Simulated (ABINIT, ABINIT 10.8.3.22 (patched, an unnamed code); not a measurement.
**A GW run on SrCl2 (Fm-3m) in ABINIT, with inputs changed**

Aim: change inputs of a GW run on SrCl2 (Fm-3m) and see what moves.

Calculated with ABINIT 10.8.3.22 (patched build); PBE and many-body steps on it, plane waves.

This is a report of a sequence of runs, with most program output left out.

## 1. The starting structure

It takes space group Fm-3m (No. 225, cubic). The conventional cell has a = 6.977 Å, b = 6.977 Å, c = 6.977 Å, α = 90.00°, β = 90.00°, γ = 90.00°. Nearest to Sr lie 8 Cl at 3.02 Å. Cl has 4 Sr at 3.02 Å nearest. Farther neighbours and most contacts between anions are not listed.

The cell and positions come from the Crystallography Open Database and are kept as given unless a step says otherwise.

## 2. Screening, 2×2×2 mesh, 68 bands, screening to 114.3 eV

This step: ABINIT 10.8.3.22 (patched build); RPA screening on PBE, plane waves, norm-conserving pseudopotentials.

The RPA dielectric matrix is built and inverted for each q.

File run.abi:

```
acell 3*1.0 Angstrom
rprim 
  -0.000000000000 3.488350000000 3.488350000000
  3.488350000000 0.000000000000 3.488350000000
  3.488350000000 3.488350000000 -0.000000000000
ntypat 2
znucl 38 17
natom 3
typat 1 2 2
xred 
  0.000000000000 0.000000000000 0.000000000000
  0.250000000000 0.250000000000 0.250000000000
  0.750000000000 0.750000000000 0.750000000000
pp_dirpath "pseudos"
pseudos "Sr.upf, Cl.upf"
ecut 28
ngkpt 2 2 2
nshiftk 1
shiftk 0 0 0
kptopt 1
chksymbreak 0
istwfk *1
occopt 1
irdwfk 1
optdriver 3
nband 68
ecuteps 4.2
inclvkb 2
awtr 1
symchi 1
indata_prefix "in"
outdata_prefix "out"
tmpdata_prefix "tmp"
```

Started as:

```bash
$ abinit run.abi > log
```

Run time: 7.7 s. Hardware: 1 MPI rank of Intel Xeon Platinum 8559C (Emerald Rapids), shared host; peak memory 0.2 GiB.

Numbers from this step:

```yaml
eps_infinity_with_local_fields_on_this_mesh_along_the_program_s_q_direction: 2.864
the_same_without_local_fields: 3.370
plasma_frequency: 19.74 eV
plane_waves_in_the_screening_matrix: 259
```

Local fields lower ε∞ by 15 %. On a Γ-centred mesh this coarse the value itself is usually too large, while a short band sum pulls it down.

## 3. Base

The self-energy is evaluated for the states that the input lists, and the levels follow from it, in one-shot runs by the linearised quasiparticle equation.

This step: G0W0 on PBE, plane waves, norm-conserving pseudopotentials.

run.abi: that of step 2 with these lines changed.

```diff
@@ -24,8 +24,17 @@
 irdwfk 1
-optdriver 3
+optdriver 4
 nband 68
+gwcalctyp 0
+ecutsigx 28
+symsigma 1
+nkptgw 2
+kptgw 
+  0.5000000000 0.5000000000 0.0000000000
+  0.0000000000 0.0000000000 0.0000000000
+bdgw 
+  10 14
+  10 15
 ecuteps 4.2
-inclvkb 2
-awtr 1
-symchi 1
+irdscr 1
+ppmodel 1
 indata_prefix "in"
```

Started as:

```bash
$ abinit run.abi > log
```

Elapsed: 9.6 s, on 1 MPI rank; peak memory 0.22 GiB.

Numbers from this step:

- G0W0 gap on the points computed: 7.261 eV
- starting gap on the mesh: 5.343 eV
- k of the valence top: 0.5, 0.5, 0
- k of the conduction bottom: 0, 0, 0
- Z at the valence top: 0.811
- Z at the conduction bottom: 0.864
- least direct G0W0 gap on the computed points: 7.663 eV

The gap on the mesh goes from 5.34 eV to 7.26 eV, a correction of +1.92 eV.

## 4. Smaller part of the screening matrix

run.abi: that of step 3 with these lines changed.

```diff
@@ -36,3 +36,3 @@
   10 15
-ecuteps 4.2
+ecuteps 2.1
 irdscr 1
```

Started as:

```bash
$ abinit run.abi > log
```

The job ended after 3.5 s (1 MPI rank; peak memory 0.19 GiB).

Numbers from this step:

- G0W0 gap on the points computed: 7.191 eV
- starting gap on the mesh: 5.343 eV
- k of the valence top: 0.5, 0.5, 0
- k of the conduction bottom: 0, 0, 0
- Z at the valence top: 0.825
- Z at the conduction bottom: 0.867
- least direct G0W0 gap on the computed points: 7.601 eV

## 5. Screening cutoff above the file's

run.abi: that of step 4 with these lines changed.

```diff
@@ -36,3 +36,3 @@
   10 15
-ecuteps 2.1
+ecuteps 16.8
 irdscr 1
```

Started as:

```bash
$ abinit run.abi > log
```

Run time: 10 s. Hardware: 1 MPI rank; peak memory 0.22 GiB.

The run ended normally, though the input holds a fault or crude settings.

The fault put into this input: screening cutoff above the file's. It printed a gap of 7.26 eV, the value of the sound run: the program fell back on what its files hold, so an unchanged gap is no proof of convergence.

## 6. The runs together

Times are wall times on 1 MPI rank of Intel Xeon Platinum 8559C (Emerald Rapids), shared host, good to a factor of about two. A run's time includes the screening step that it read.

```tsv
run	mesh	bands	screening cutoff (eV)	DFT gap (eV)	gap on the mesh (eV)	direct (eV)	ε∞ used	time
base	2×2×2	68	114.3	5.343	7.261	7.663	2.86	17 s
smaller part of the screening matrix	2×2×2	68	57.1	5.343	7.191	7.601	2.86	11 s
```

## 7. Outcome

```
base                                 : 7.261 eV
smaller part of the screening matrix : 7.191 eV
known limits                         : not at the basis limit; no spin-orbit coupling; coarse k mesh
```

In words: Smaller part of the screening matrix: −0.070 eV against base (keys changed: ecuteps). Bands and cutoff are finite, so the gap is not at the basis limit. The miss can reach some tenths of an eV and take either sign; the mesh is an error of its own. In the G0W0 runs levels were corrected at 2 k points alone, so a gap called «on the mesh» is the least over those, and an edge elsewhere would be missed. The 2×2×2 mesh is coarse for this cell, which bears on the long-range parts of exchange and screening. The many-body steps are scalar-relativistic: spin-orbit coupling is not in them.

[Paths, hosts, dates, memory and timing lines, banners, echoed tables and standing remarks are left out of the program output.]

[Logs are printed without paths, hosts, clocks, repeated set-up lines and the standing remarks that a program may print on its own settings, such as how far it seeks lower states.]

[Runs of the session that timed out or met a known fault of the program may be left out.]

[Hosts, paths, dates, database ids (printed as entryN), source tags and the programs' standing remarks are cut or masked in the printed files.]

[G0W0 gaps are taken among the corrected bands and points alone; a level outside them can change the order at an edge.]

[Where the unnamed code stands beside ABINIT at settings called matched, ABINIT's density can come from a denser mesh and the files from another edition; pairs whose starting gaps differed by over 0.03 eV were left out, so agreement reads better than it is.]
